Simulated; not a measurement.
# Magnetic state of CeCl3 from several starts, part 4 of 4

A self-consistent run ends on one state, which hangs on the start. Several orders of CeCl3 are therefore started and their energies compared.

Plane-wave spin-polarised DFT; first run at PBE with U = 6 eV on Ce f; each input names its own settings.

So far, largest site moment (μB): step 2 (start 1: ferro ++) 0.981; step 6 (start 5: antiferro q=(0,0,1/2) +−+−) 0.982; step 7 (order 6, typed as ferro ++) 0.981; step 8 (run 7 (antiferro q=(0,1/2,0) +−+−)) 0.981; step 9 (order 8, typed as antiferro q=(0,1/2,0) +−−+) 0.981.

In doubt: a part-filled 4f shell, where there is one, can sit in one of many states (step 10), so energies may not be the lowest and differences between runs may mislead; couplings from runs with rigid moments are approximate, which bears on exchange couplings and what follows from them; derivatives with an open 4f shell can jump between states (in some of the runs), which bears on exchange couplings and what follows from them.

**10. Run 9 (antiferro +−)**

Level of this step: PBE with U = 6 eV on Ce f; plane-wave spin-polarised DFT, collinear, default PAW files, self-consistent single point.

An open shell under U can end in several orbital states, so this order is run again from the occupation matrices of the lowest run so far.

File input.yaml:

```yaml
crystal:
  lattice:
    - [7.5045306358, 0.0, 0.0]
    - [-3.7522653179, 6.4991141741, 0.0]
    - [0.0, 0.0, 4.29801741]
  atoms:
    - { symbol: Ce, position: [0.66666667, 0.33333333, 0.75], spin: 1.0 }
    - { symbol: Ce, position: [0.33333333, 0.66666667, 0.25], spin: -1.0 }
    - { symbol: Cl, position: [0.91462045, 0.61128523, 0.25] }
    - { symbol: Cl, position: [0.08537955, 0.38871477, 0.75] }
    - { symbol: Cl, position: [0.61128523, 0.69666478, 0.75] }
    - { symbol: Cl, position: [0.38871477, 0.30333522, 0.25] }
    - { symbol: Cl, position: [0.30333522, 0.91462045, 0.75] }
    - { symbol: Cl, position: [0.69666478, 0.08537955, 0.25] }
magnetization:
  spin_polarized: true
kpoints:
  mp_grid: { grid: [4, 4, 6] }
hamiltonian:
  xc: pbe
  hubbard:
    occupation_matrices:
      a0_more:
        matrix:
          - [0.5543, 0.0, 0.0, 0.0, 0.0, -0.1898, 0.4563]
          - [0.0, 0.0099, 0.0, -0.0001, 0.0003, 0.0, 0.0]
          - [0.0, 0.0, 0.0099, 0.0003, 0.0001, 0.0, 0.0]
          - [0.0, -0.0001, 0.0003, 0.0081, 0.0, 0.0, 0.0]
          - [0.0, 0.0003, 0.0001, 0.0, 0.0081, 0.0, 0.0]
          - [-0.1898, 0.0, 0.0, 0.0, 0.0, 0.0741, -0.1554]
          - [0.4563, 0.0, 0.0, 0.0, 0.0, -0.1554, 0.383]
      a0_less:
        matrix:
          - [0.0037, 0.0, 0.0, 0.0, 0.0, 0.0001, -0.0002]
          - [0.0, 0.0093, 0.0, 0.0, 0.0, 0.0, 0.0]
          - [0.0, 0.0, 0.0093, 0.0, 0.0, 0.0, 0.0]
          - [0.0, 0.0, 0.0, 0.0074, 0.0, 0.0, 0.0]
          - [0.0, 0.0, 0.0, 0.0, 0.0074, 0.0, 0.0]
          - [0.0001, 0.0, 0.0, 0.0, 0.0, 0.0081, 0.0021]
          - [-0.0002, 0.0, 0.0, 0.0, 0.0, 0.0021, 0.004]
      a1_more:
        matrix:
          - [0.5543, 0.0, 0.0, 0.0, 0.0, 0.1898, -0.4562]
          - [0.0, 0.0099, 0.0, 0.0001, -0.0002, 0.0, 0.0]
          - [0.0, 0.0, 0.0099, -0.0002, -0.0001, 0.0, 0.0]
          - [0.0, 0.0001, -0.0002, 0.0081, 0.0, 0.0, 0.0]
          - [0.0, -0.0002, -0.0001, 0.0, 0.0081, 0.0, 0.0]
          - [0.1898, 0.0, 0.0, 0.0, 0.0, 0.0741, -0.1554]
          - [-0.4562, 0.0, 0.0, 0.0, 0.0, -0.1554, 0.383]
      a1_less:
        matrix:
          - [0.0037, 0.0, 0.0, 0.0, 0.0, -0.0001, 0.0002]
          - [0.0, 0.0093, 0.0, 0.0, 0.0, 0.0, 0.0]
          - [0.0, 0.0, 0.0093, 0.0, 0.0, 0.0, 0.0]
          - [0.0, 0.0, 0.0, 0.0074, 0.0, 0.0, 0.0]
          - [0.0, 0.0, 0.0, 0.0, 0.0074, 0.0, 0.0]
          - [-0.0001, 0.0, 0.0, 0.0, 0.0, 0.0081, 0.0021]
          - [0.0002, 0.0, 0.0, 0.0, 0.0, 0.0021, 0.004]
    sites:
      - { site: 0, l: f, u_eff: 6.0, starting_ns: [{ spin: up, occupation_matrix: a0_more }, { spin: down, occupation_matrix: a0_less }] }
      - { site: 1, l: f, u_eff: 6.0, starting_ns: [{ spin: up, occupation_matrix: a1_less }, { spin: down, occupation_matrix: a1_more }] }
scf:
  occupations: { method: fermi_dirac, width: 0.1 }
  lower_state_search: "off"
checkpoint:
  write: ground.run
  compress: false
  write_wavefunctions: false
  write_every: 100000
```

Launch:

```bash
$ dft run input.yaml --threads 4 --pin off --max-ram 8192MiB --backend cpu --events-out ev --progress --plain --runs-dir out
```

Numbers of over 12 decimals in the logs are rounded to 6 here.

The log of the run:

```text
[...]
Crystal: 8 atoms, lattice volume = 209.626 Å³
Basis set: ecut = 420 eV, 4071 PW (Γ)
Bands: 42, of which v1, the nominal top of the filled ones, is band 33 counted from 1 (32 counted from 0)
Symmetry: 3 space group operations
k-points: 20 of 96 (time reversal used)
[...]
Starting moments: Σ|m| = 2 μB on 2 of 8 sites
[...]
k-point 0 ↑: bands = [... 29 lower, 3.9629, 4.3434, 4.4052, 4.4052, 8.8492, 9.2114, 9.2114, 9.3326, ... 15 higher]
  k-point 1 ↑: bands = [... 29 lower, 3.9266, 3.9785, 4.2625, 4.2629, 8.9955, 9.2009, 9.2282, 9.3536, ... 15 higher]
  k-point 2 ↑: bands = [... 29 lower, 3.7555, 3.7748, 4.0855, 4.0858, 9.2694, 9.3189, 9.3390, 9.5036, ... 15 higher]
  k-point 19 ↓: bands = [... 29 lower, 3.8840, 4.0755, 4.2362, 4.2864, 9.1968, 9.2628, 9.3097, 9.3587, ... 15 higher]
Occupation matrices written to <dir>
[key lines of the parts left out:]
SCF converged after 13 iterations (11 of them on 42 bands)
Magnetization: 0.0000 μB (33.0000 up, 33.0000 down)
Free energy (F): -19645.299059 eV
Fermi energy:    6.711780 eV
```

Run time: 29 s. Hardware: 4 threads of AMD EPYC 7R43, shared host; peak memory 0.8 GiB; 95 s of CPU time.

The run ends antiferromagnetic, with moments up to 0.981 μB.

It ends on the same state as the earlier run of this order.

**11. The states side by side**

Lowest of the starts tried; no proof of the ground state. Ranking, by row:

```tsv
typed order	final state	order kept	energy over the lowest (meV an atom)	energy (meV a magnetic atom)	largest moment (μB)	net moment (μB a cell)	atoms
antiferro q=(0,0,1/2) +-+-	antiferromagnetic	yes	0	0	0.982	0	16
ferro ++	ferromagnetic	yes	0.04	0.158	0.981	2	8
antiferro q=(0,1/2,0) +-+-	antiferromagnetic	yes	0.041	0.163	0.981	0	16
antiferro q=(0,1/2,0) +--+	antiferromagnetic	yes	0.043	0.17	0.981	0	16
antiferro +-	antiferromagnetic	yes	0.045	0.18	0.981	0	8
```

**12. Do the couplings give these energies?**

Couplings from a run on the lowest state (rigid moments), for some of the shells:

```tsv
pair	distance (Å)	mean J (meV)	range within the shell (meV)
Ce–Ce	4.30	-0.0404	0
Ce–Ce	4.84	7.5e-5	0
Ce–Ce	7.50	-8.0e-5	0
Ce–Ce	7.77	0	0
Ce–Ce	8.60	-6.0e-5	0
Ce–Ce	8.65	-1.4e-4	0
Ce–Ce	8.93	0	0
Ce–Ce	10.80	0	0
```

With E = −Σ J e·e over ordered pairs, summed pair by pair out to 11.59 Å, the orders cost (meV a magnetic atom):

```tsv
typed order	self-consistent	from the couplings
antiferro q=(0,0,1/2) +-+-	0.0	0.0
ferro ++	0.2	0.2
antiferro q=(0,1/2,0) +-+-	0.2	0.2
antiferro q=(0,1/2,0) +--+	0.2	0.2
antiferro +-	0.2	0.2
```

**13. Results**

```
lowest state found                : antiferromagnetic (typed antiferro q=(0,0,1/2) +−+−)
largest site moment in that state : 0.982 μB
net moment a cell in that state   : 0 μB
next state                        : ferromagnetic, 0.158 meV a magnetic atom higher
```

In words: Of the runs that finished, the antiferromagnetic state from the start «antiferro q=(0,0,1/2) +−+−» lies lowest, with moments up to 0.982 μB, 0.16 meV a magnetic atom below the next, a ferromagnetic state. The two lowest states lie so close that the mesh, the functional or spin–orbit coupling could swap them. The moments on Ce change by no more than 1 % between the orders, so they keep their size. The couplings rank the orders otherwise than the self-consistent runs; why was not tested.

What this leaves open: Only the starts of this study were tried, which is no proof of the ground state: further patterns and wavevectors are not in the ranking. The cell is a computed entry of a database, at its computed volume; whether it is the phase that this substance takes at low temperature was not checked, so the results belong to this structure alone. The program's own search for lower states was off in the run that this rests on. Compounds of Ce, Sm and Yb can be of mixed valence; a U then imposes a local moment that the real crystal need not have. Open f shells have many stationary orbital fillings and no spin–orbit coupling acts here, so the state need not be the lowest and spin-only moments miss the orbital part.

[Logs and program files are shortened in this print: banners, set-up blocks, solver, clock and traceback lines can be left out without a mark of their own.]

[Logs are printed without paths, hosts, clocks, repeated set-up lines and the standing remarks that a program may print on its own settings, such as how far it seeks lower states.]

[Hosts, paths, dates, database ids (printed as entryN), source tags and the programs' standing remarks are cut or masked in the printed files.]

[Where a cell is said to come from a database of computed structures, the database is the Materials Project.]
